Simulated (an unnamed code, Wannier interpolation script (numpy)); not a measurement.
**ZrIr: Hall response under strain**

How sensitive is the Hall response of ZrIr to the lattice?

Calculated with the unnamed code; PBE, plane waves, spinors with spin–orbit coupling; Wannier interpolation.

## 1. Starting point

Symmetry: P4/mmm, No. 123, tetragonal system. Conventional cell: a = 3.136 Å, b = 3.136 Å, c = 3.663 Å, α = 90.00°, β = 90.00°, γ = 90.00°. Zr has 8 Ir at 2.88 Å and 4 Zr at 3.14 Å nearest. Nearest to Ir lie 8 Zr at 2.88 Å and 4 Ir at 3.14 Å. Farther neighbours are not listed.

The cell is taken from the Materials Project. The cell comes from a database of computed structures and need not be a phase that has been made.

## 2. The state with spin–orbit coupling, the unnamed code

Without spin–orbit coupling the spin Hall conductivity of a non-magnetic crystal vanishes, so the run uses two-component states. It also sets the energy scale for the windows of the Wannier step. A path through the zone is solved too, as a test for the model.

input.yaml reads:

```yaml
crystal:
  lattice:
    - [3.136106, 0.0, 0.0]
    - [0.0, 3.136106, 0.0]
    - [0.0, 0.0, 3.663068]
  atoms:
    - { symbol: Zr, position: [0.5, 0.5, 0.5] }
    - { symbol: Ir, position: [0.0, 0.0, 0.0] }
kpoints:
  mp_grid: { grid: [7, 7, 6] }
  band_path:
    path:
      - [0.0, 0.0, 0.0]
      - [0.0, 0.5, 0.0]
      - [0.5, 0.5, 0.0]
      - [0.0, 0.0, 0.0]
      - [0.0, 0.0, 0.5]
      - [0.0, 0.5, 0.5]
    npoints: 15
scf:
  occupations: { method: fermi_dirac, width: 0.05 }
  n_extra_bands: 25
  max_iter: 120
hamiltonian:
  xc: pbe
magnetization:
  noncollinear: true
  spin_orbit: true
output:
  write_bands: true
  eigenvalues: true
checkpoint:
  write: ck
```

Command:

```sh
$ dft run input.yaml --threads 4 --pin off --max-ram 9216MiB --backend cpu --events-out ev --progress --plain --runs-dir out
```

Numbers of over 12 decimals in the logs are rounded to 6 here.

The log of the run:

```text
scf.n_extra_bands = 25 over 29 filled bands (N_el = 29.0): the run solves 54 bands
Engine: dft, x86_64-unknown-linux-gnu
Pseudopotentials: kind: paw_fr
Pseudopotential: Zr, paw_fr, valence charge 12, recommended cutoff 420 eV (normal), Zr.paw#standard-fr
Pseudopotential: Ir, paw_fr, valence charge 17, recommended cutoff 420 eV (normal), Ir.paw#standard-fr
Functional definition: PBE
[...]
k-point 0: bands = [... 25 lower, 16.8389, 17.7831, 17.7831, 19.6898, 19.6898, 21.2739, 21.2739, 23.6999, ... 21 higher]
  k-point 1: bands = [... 25 lower, 16.9298, 17.8628, 17.8628, 19.2331, 19.2331, 20.8290, 20.8290, 22.5453, ... 21 higher]
  k-point 2: bands = [... 25 lower, 17.1631, 18.0133, 18.0133, 18.3168, 18.3168, 19.1962, 19.1962, 21.2157, ... 21 higher]
  k-point 39: bands = [... 25 lower, 16.9488, 17.0755, 17.0755, 18.1723, 18.1723, 19.4268, 19.4268, 23.0505, ... 21 higher]
[key lines of the parts left out:]
SCF converged after 7 iterations
Magnetization: |M| = 0.0000 μB,  M = (+0.0000, +0.0000, +0.0000) μB
Free energy (F): -16153.438144 eV
Fermi energy:    19.223829 eV
```

Run time: 5.9 s. Hardware: 4 threads of AMD EPYC 9R14 (Zen 4), shared host; peak memory 0.61 GiB; 19 s of CPU time.

This step gave:

| Item | Value |
| --- | --- |
| Fermi energy | 19.22 eV |

The run, held to time reversal, converged; its Fermi energy lies at 19.22 eV on this program's zero.

## 3. Wannier functions

Hall sums need up to millions of k-points, far too many to solve directly. Wannier functions carry the Hamiltonian from a coarse mesh to any point. States in the frozen window are kept exactly on the mesh, and the wide outer window gives the s and p orbitals states to project on.

Trial orbitals: Zr 5s, Zr 5p, Zr 4d, Ir 6s, Ir 6p and Ir 5d (36 spinor functions). The windows are counted from the Fermi energy of the run before: outer to 36.2 eV above it, frozen to 3.0 eV.

input.yaml, the sections that differ from step 2:

```yaml
kpoints:
  mp_grid: { grid: [7, 7, 6] }
checkpoint:
  read: ck
output:
  wannier:
    kmesh: [5, 5, 4]
    projections:
      - { species: Zr, l: s, shell: 5 }
      - { species: Zr, l: p, shell: 5 }
      - { species: Zr, l: d, shell: 4 }
      - { species: Ir, l: s, shell: 6 }
      - { species: Ir, l: p, shell: 6 }
      - { species: Ir, l: d, shell: 5 }
    seedname: w
    disentanglement:
      window: [11.02, 55.43]
      frozen_window: [11.02, 22.22]
      conv_tol: 1.0e-07
      mix: 1.0
    minimise: true
    conv_tol: 1.0e-05
    max_iter: 1500
    write_tb: true
# crystal, scf, hamiltonian, magnetization: as in step 2
```

The log of the run:

```text
Zr: the file doesn't list 5p, so it is added from the neutral free atom; the dataset's partial waves leave at most 3.6e-4 of an orbital's norm unspanned inside its sphere
Ir: the file doesn't list 6p, so it is added from the neutral free atom; the dataset's partial waves leave at most 2.8e-2 of an orbital's norm unspanned inside its sphere
[...]
Crystal: 2 atoms, lattice volume = 36.027 Å³
[...]
WARN: <dir> 500 periodic images of 500 elements of H(R) lie 4.88e-4 to 1.95e-3 Å beyond their element's nearest image, near the 9.77e-4 Å window within which an element is shared among its images; whether they share it moves the interpolated H(k) by 2.7e-2 eV (Frobenius norm, root mean square over the Brillouin zone); at the model's own mesh points H(k) does not change
[key lines of the parts left out:]
SCF converged after 2 iterations
Magnetization: |M| = 0.0000 μB,  M = (+0.0000, +0.0000, +0.0000) μB
Free energy (F): -16153.438144 eV
Fermi energy:    19.223772 eV
```

Wall time 26 s (4 threads); peak memory 0.98 GiB; 86 s of CPU time.

Numbers from this step:

- gauge-invariant spread: 35.42 Å²
- total spread: 42.49 Å²
- line searches of the spread: 35
- subspace iterations: 436
- mean miss of frozen states between mesh points: 0.004133 eV

## 4. Interpolation on dense meshes

Now the model is summed over the zone. Several meshes show the convergence; the finer ones use the symmetry of the state to skip equivalent points.

A script picks the subspace from the projections, lowers the spread by a short descent, and takes spin and orbital operators from the orthonormalised projections. Pairs of states closer than 0.02 eV are damped in the spin and orbital sums (the key broadening serves the optics alone). Meshes are rounded to multiples of the Wannier mesh, and the results are averaged over the point group, which imposes its zeros and equalities. The tops of the windows are set anew from the energies on the Wannier mesh. The key l_leaves_out drops the listed p shells from the orbital operator. 

berry.in reads:

```
seed = w
model = projections
fermi_energy = 19.22383
temperature = 100
threads = 4
electrons = 13
meshes = 20 20 16  45 45 36  70 70 56
reduce_mesh = true
outer_window = 11.02 54.99
frozen_window = 11.02 22.22
subspace_iterations = 15
spread_steps = 150
start = atomic
l_leaves_out = 2 5  # p shells of the metals
broadening = 0.1
bands_file = bands.tsv
path = 0 0 0  0 0.5 0  0.5 0.5 0  0 0 0  0 0 0.5  0 0.5 0.5
check_window = 1.5
```

Command:

```sh
$ python berry.py berry.in
```

The log of the run:

```text
Wannier interpolation of Berry-phase quantities

 bands 88, functions 36, k-points 100 (5 5 4), neighbours 6
 states in the outer window: 62 to 70; frozen: 16 to 22
 subspace: Omega_I = 35.6224 A^2 after 15 iterations; least singular value of the projections 5.73e-02; spread descent 150 steps; share on the trial orbitals 0.9870
 total spread 43.3423 A^2
   n      centre (A)                     spread (A^2)
   1    0.7211    1.5713    1.8315     1.4424
   2    2.4150    1.5642    1.8315     1.4423
   3    1.5681    1.5680    0.8803     1.3444
   4    1.5681    1.5680    2.7827     1.3443
   5    2.4147    1.5644    1.8315     1.4419
   6    0.7215    1.5723    1.8315     1.4420
[...]
sums are averaged over 32 operations of the point group (16 with time reversal)
 Fermi level of the model for 13 electrons at 100 K: 19.2433 eV (+19 meV from the typed one)

 bands on the path within 1.5 eV of the Fermi level: miss against the run's own, r.m.s. 9.2 meV, largest 48 meV (766 levels)
 model ready after 19 s

 anomalous Hall conductivity at the Fermi level (S/cm)
   mesh            T = 0: yz          zx          xy    |  T: yz          zx          xy       seconds   points summed
   20   20   16          0.0         0.0         0.0  |         0.0         0.0         0.0       3.6      6400
   45   45   36          0.0         0.0         0.0  |         0.0         0.0         0.0       4.1      7500
   70   70   56          0.0         0.0         0.0  |         0.0         0.0         0.0      14.1     28800
 mesh 20 20 16: spin Hall z:xy x:yz y:zx     271.3     283.8     273.8; orbital    3223.6    2989.9    3085.2; Nernst   0.000   0.000   0.000
 mesh 45 45 36: spin Hall z:xy x:yz y:zx     301.7     234.0     259.8; orbital    3153.1    2880.8    3048.9; Nernst   0.000   0.000   0.000
 mesh 70 70 56: spin Hall z:xy x:yz y:zx     307.0     250.7     270.1; orbital    3212.3    2919.7    3061.6; Nernst   0.000   0.000   0.000
 largest part removed by the averaging on the shifted mesh 20 20 16 (noise of model and mesh): ahc 6, shc 116, ohc 256

 at the Fermi level, T = 100 K: states below 12.996, density of states 2.165 /eV a cell
[...]
plasma energies xx yy zz (eV):    5.688    5.688    6.529
[...]
spin Hall conductivity ((hbar/e) S/cm); rows current, columns field
   x         0.0        0.0        0.0
             0.0        0.0      250.7
             0.0     -270.1        0.0
   y         0.0        0.0     -250.7
             0.0        0.0        0.0
           270.1        0.0        0.0
   z         0.0      307.0        0.0
          -307.0        0.0        0.0
             0.0        0.0        0.0
 orbital (atom-centred) Hall conductivity ((hbar/e) S/cm); rows current, columns field
   x         0.0        0.0        0.0
             0.0        0.0     2919.7
             0.0    -3061.6        0.0
   y         0.0        0.0    -2919.7
             0.0        0.0        0.0
          3061.6        0.0        0.0
   z         0.0     3212.3        0.0
         -3212.3        0.0        0.0
             0.0        0.0        0.0
[...]
done after 40 s
```

Elapsed: 41 s, on 4 threads; peak memory 0.46 GiB; 1.9 min of CPU time.

The model follows the run's bands within 1.5 eV of the Fermi energy to 9.2 meV r.m.s. and 48 meV at worst, inside the 50 and 400 meV that were set as limits.

On the meshes from coarse to fine the spin Hall component z:xy at 100 K reads 271, 302 and 307 (hbar/e) S/cm. The last step changes it by about 2 %.

T = 100 K, mesh [70, 70, 56]. The spin Hall conductivity by shift of the Fermi energy, zero at the neutral filling; values in (hbar/e) S/cm:

```csv
shift of the Fermi energy (eV),z:xy,x:yz,y:zx
-1.50,291,1034,1188
-1.40,293,1080,1224
-1.35,265,1030,1165
-1.25,188,840,975
-1.20,172,757,877
-1.10,277,620,704
-1.00,329,509,560
-0.95,301,472,512
-0.85,262,418,449
-0.75,235,384,410
-0.70,227,370,395
-0.60,211,350,372
-0.55,207,343,365
-0.45,203,331,348
-0.35,209,322,331
-0.30,218,320,324
-0.20,239,313,305
-0.10,288,297,311
-0.05,296,275,297
0.00,307,251,270
0.05,317,192,231
0.10,368,178,236
0.20,289,-9.9,84
0.30,345,-79.7,46
0.35,474,-28.6,93.2
0.45,842,76.2,249
0.55,789,41.4,198
0.60,719,53.9,205
0.70,603,67.8,194
0.75,574,105,190
0.85,513,202,263
0.95,481,162,239
1.00,459,106,213
1.10,582,-17.2,110
1.20,625,30.3,102
1.25,666,131,197
1.35,647,232,312
1.40,553,212,288
1.50,434,189,248
```

## 5. The state with spin–orbit coupling, the unnamed code

The cell is changed (axial strain -0.040, counted from the unstrained cell), and the chain is run anew.

The cell differs from the one that the last finished run ended in (a 3.136 → 3.201 Å, b 3.136 → 3.201 Å, c 3.663 → 3.517 Å).

input.yaml, the sections that differ from step 3:

```yaml
crystal:
  lattice:
    - [3.20077478, 0.0, 0.0]
    - [0.0, 3.20077478, 0.0]
    - [0.0, 0.0, 3.51654528]
  atoms:
    - { symbol: Zr, position: [0.5, 0.5, 0.5] }
    - { symbol: Ir, position: [0.0, 0.0, 0.0] }
kpoints:
  mp_grid: { grid: [7, 7, 6] }
  band_path:
    path:
      - [0.0, 0.0, 0.0]
      - [0.0, 0.5, 0.0]
      - [0.5, 0.5, 0.0]
      - [0.0, 0.0, 0.0]
      - [0.0, 0.0, 0.5]
      - [0.0, 0.5, 0.5]
    npoints: 15
output:
  write_bands: true
  eigenvalues: true
checkpoint:
  write: ck
# scf, hamiltonian, magnetization: as in step 3
```

Command:

```sh
$ dft run input.yaml --threads 4 --pin off --max-ram 9216MiB --backend cpu --events-out ev --progress --plain --runs-dir out
```

The log of the run:

```text
[...]
Crystal: 2 atoms, lattice volume = 36.027 Å³
Basis set: ecut = 420 eV, 699 PW (Γ)
Bands: 54, of which v1, the nominal top of the filled ones, is band 29 counted from 1 (28 counted from 0)
Symmetry: 16 space group operations + 16 with time reversal
[...]
k-points: 40 of 294
Projection manifold: j_resolved (fully-relativistic pseudo-atomic orbitals)
[...]
k-point 0: bands = [... 25 lower, 16.8208, 17.5404, 17.5404, 20.1391, 20.1391, 21.2058, 21.2058, 23.6690, ... 21 higher]
  k-point 1: bands = [... 25 lower, 16.8825, 17.6340, 17.6340, 19.6165, 19.6165, 20.9943, 20.9943, 22.3797, ... 21 higher]
  k-point 2: bands = [... 25 lower, 17.0569, 17.8520, 17.8520, 18.5279, 18.5279, 19.6372, 19.6372, 20.9502, ... 21 higher]
  k-point 39: bands = [... 25 lower, 16.9797, 17.0828, 17.0828, 18.4289, 18.4289, 19.2621, 19.2621, 23.1013, ... 21 higher]
[key lines of the parts left out:]
SCF converged after 7 iterations
Magnetization: |M| = 0.0000 μB,  M = (+0.0000, +0.0000, +0.0000) μB
Free energy (F): -16153.428274 eV
Fermi energy:    19.417940 eV
```

Wall time 4.3 s (4 threads); peak memory 0.61 GiB; 16 s of CPU time.

Read from the output:

```
Fermi energy : 19.42 eV
```

The run, held to time reversal, converged; its Fermi energy lies at 19.42 eV on this program's zero.

## 6. The Wannier set

The Wannier step is made anew for this run.

Trial orbitals: Zr 5s, Zr 5p, Zr 4d, Ir 6s, Ir 6p and Ir 5d (36 spinor functions). The windows are counted from the Fermi energy of the run before: outer to 36.2 eV above it, frozen to 3.0 eV.

input.yaml, the sections that differ from step 5:

```yaml
kpoints:
  mp_grid: { grid: [7, 7, 6] }
checkpoint:
  read: ck
output:
  wannier:
    kmesh: [4, 4, 4]
    projections:
      - { species: Zr, l: s, shell: 5 }
      - { species: Zr, l: p, shell: 5 }
      - { species: Zr, l: d, shell: 4 }
      - { species: Ir, l: s, shell: 6 }
      - { species: Ir, l: p, shell: 6 }
      - { species: Ir, l: d, shell: 5 }
    seedname: w
    disentanglement: { window: [11.03, 55.62], frozen_window: [11.03, 22.42] }
# crystal, scf, hamiltonian, magnetization: as in step 5
```

The log of the run:

```text
[...]
Crystal: 2 atoms, lattice volume = 36.027 Å³
Basis set: ecut = 420 eV, 699 PW (Γ)
Bands: 54, of which v1, the nominal top of the filled ones, is band 29 counted from 1 (28 counted from 0)
Symmetry: 16 space group operations + 16 with time reversal
[...]
k-points: 40 of 294
Projection manifold: j_resolved (fully-relativistic pseudo-atomic orbitals)
[...]
k-point 0: bands = [... 25 lower, 16.8208, 17.5405, 17.5405, 20.1391, 20.1391, 21.2059, 21.2059, 23.6690, ... 21 higher]
  k-point 1: bands = [... 25 lower, 16.8825, 17.6340, 17.6340, 19.6166, 19.6166, 20.9943, 20.9943, 22.3798, ... 21 higher]
  k-point 2: bands = [... 25 lower, 17.0569, 17.8520, 17.8520, 18.5280, 18.5280, 19.6372, 19.6372, 20.9502, ... 21 higher]
  k-point 39: bands = [... 25 lower, 16.9798, 17.0828, 17.0828, 18.4288, 18.4288, 19.2622, 19.2622, 23.1013, ... 21 higher]
[key lines of the parts left out:]
SCF converged after 3 iterations
Magnetization: |M| = 0.0000 μB,  M = (+0.0000, +0.0000, +0.0000) μB
Free energy (F): -16153.428274 eV
Fermi energy:    19.417962 eV
```

Wall time 14 s (4 threads); peak memory 0.8 GiB.

The run warns that some states missed the solver's threshold; the test on the path below shows whether that reached the model.

The run wrote the overlaps, projections and energies for the next step.

## 7. Sums over the zone

The script again builds its own model from the overlaps and sums it.

berry.in reads:

```
seed = w
model = projections
fermi_energy = 19.41794
temperature = 100
threads = 4
electrons = 13
meshes = 20 20 20  44 44 44  64 64 64
reduce_mesh = true
outer_window = 11.03 55.37
frozen_window = 11.03 22.42
subspace_iterations = 15
spread_steps = 150
start = atomic
l_leaves_out = 2 5  # p shells of the metals
broadening = 0.1
bands_file = bands.tsv
path = 0 0 0  0 0.5 0  0.5 0.5 0  0 0 0  0 0 0.5  0 0.5 0.5
check_window = 1.5
```

Command:

```sh
$ python berry.py berry.in
```

The log of the run:

```text
Wannier interpolation of Berry-phase quantities

 bands 90, functions 36, k-points 64 (4 4 4), neighbours 6
 states in the outer window: 62 to 72; frozen: 16 to 22
 subspace: Omega_I = 34.3798 A^2 after 15 iterations; least singular value of the projections 5.66e-02; spread descent 138 steps; share on the trial orbitals 0.9854
 total spread 41.3873 A^2
   n      centre (A)                     spread (A^2)
   1    1.6003    0.7321    1.7582     1.3360
   2    1.6005    2.4686    1.7583     1.3360
   3    1.6005    1.6007    2.7028     1.3171
   4    1.6003    1.6002    0.8137     1.3170
   5    2.4685    1.6004    1.7582     1.3360
   6    0.7323    1.6004    1.7583     1.3361
[...]
sums are averaged over 32 operations of the point group (16 with time reversal)
 Fermi level of the model for 13 electrons at 100 K: 19.3561 eV (-62 meV from the typed one)

 bands on the path within 1.5 eV of the Fermi level: miss against the run's own, r.m.s. 42.0 meV, largest 257 meV (800 levels)
 model ready after 12 s

 anomalous Hall conductivity at the Fermi level (S/cm)
   mesh            T = 0: yz          zx          xy    |  T: yz          zx          xy       seconds   points summed
   20   20   20          0.0         0.0         0.0  |         0.0         0.0         0.0       4.4      8000
   44   44   44          0.0         0.0         0.0  |         0.0         0.0         0.0       4.4      8064
   64   64   64          0.0         0.0         0.0  |         0.0         0.0         0.0      13.5     25920
 mesh 20 20 20: spin Hall z:xy x:yz y:zx     785.4     599.4     700.8; orbital    2299.0    2017.5    2567.3; Nernst   0.000   0.000   0.000
 mesh 44 44 44: spin Hall z:xy x:yz y:zx     967.0     608.6     711.0; orbital    2288.3    2033.9    2679.4; Nernst   0.000   0.000   0.000
 mesh 64 64 64: spin Hall z:xy x:yz y:zx     909.4     594.5     693.5; orbital    2301.1    2025.8    2659.6; Nernst   0.000   0.000   0.000
 largest part removed by the averaging on the shifted mesh 20 20 20 (noise of model and mesh): ahc 1, shc 123, ohc 137

 at the Fermi level, T = 100 K: states below 13.003, density of states 2.579 /eV a cell
[...]
plasma energies xx yy zz (eV):    5.614    5.614    6.525
[...]
spin Hall conductivity ((hbar/e) S/cm); rows current, columns field
   x         0.0        0.0        0.0
             0.0        0.0      594.5
             0.0     -693.5        0.0
   y         0.0        0.0     -594.5
             0.0        0.0        0.0
           693.5        0.0        0.0
   z         0.0      909.4        0.0
          -909.4        0.0        0.0
             0.0        0.0        0.0
 orbital (atom-centred) Hall conductivity ((hbar/e) S/cm); rows current, columns field
   x         0.0        0.0        0.0
             0.0        0.0     2025.8
             0.0    -2659.6        0.0
   y         0.0        0.0    -2025.8
             0.0        0.0        0.0
          2659.6        0.0        0.0
   z         0.0     2301.1        0.0
         -2301.1        0.0        0.0
             0.0        0.0        0.0
[...]
done after 35 s
```

Wall time 35 s (4 threads); peak memory 0.44 GiB; 1.8 min of CPU time.

Counting electrons on the dense mesh moves the Fermi energy by -62 meV from the typed one; the mesh and smearing of the self-consistent run and the miss of the model all enter. All sums of the script use the moved value.

The model follows the run's bands within 1.5 eV of the Fermi energy to 42 meV r.m.s. and 257 meV at worst, inside the 50 and 400 meV that were set as limits.

On the meshes from coarse to fine the spin Hall component z:xy at 100 K reads 785, 967 and 909 (hbar/e) S/cm. The last step changes it by about 6 %.

[end of part 1 of 2]

[Logs and program files are shortened in this print: banners, set-up blocks, solver, clock and traceback lines can be left out without a mark of their own.]

[Logs are printed without paths, hosts, clocks, repeated set-up lines and the standing remarks that a program may print on its own settings, such as how far it seeks lower states.]

[Hosts, paths, dates, database ids (printed as entryN), source tags and the programs' standing remarks are cut or masked in the printed files.]

[Where a cell is said to come from a database of computed structures, the database is the Materials Project.]

[Lattice constants of own cells that a recipe calls measured were typed without a cited source.]
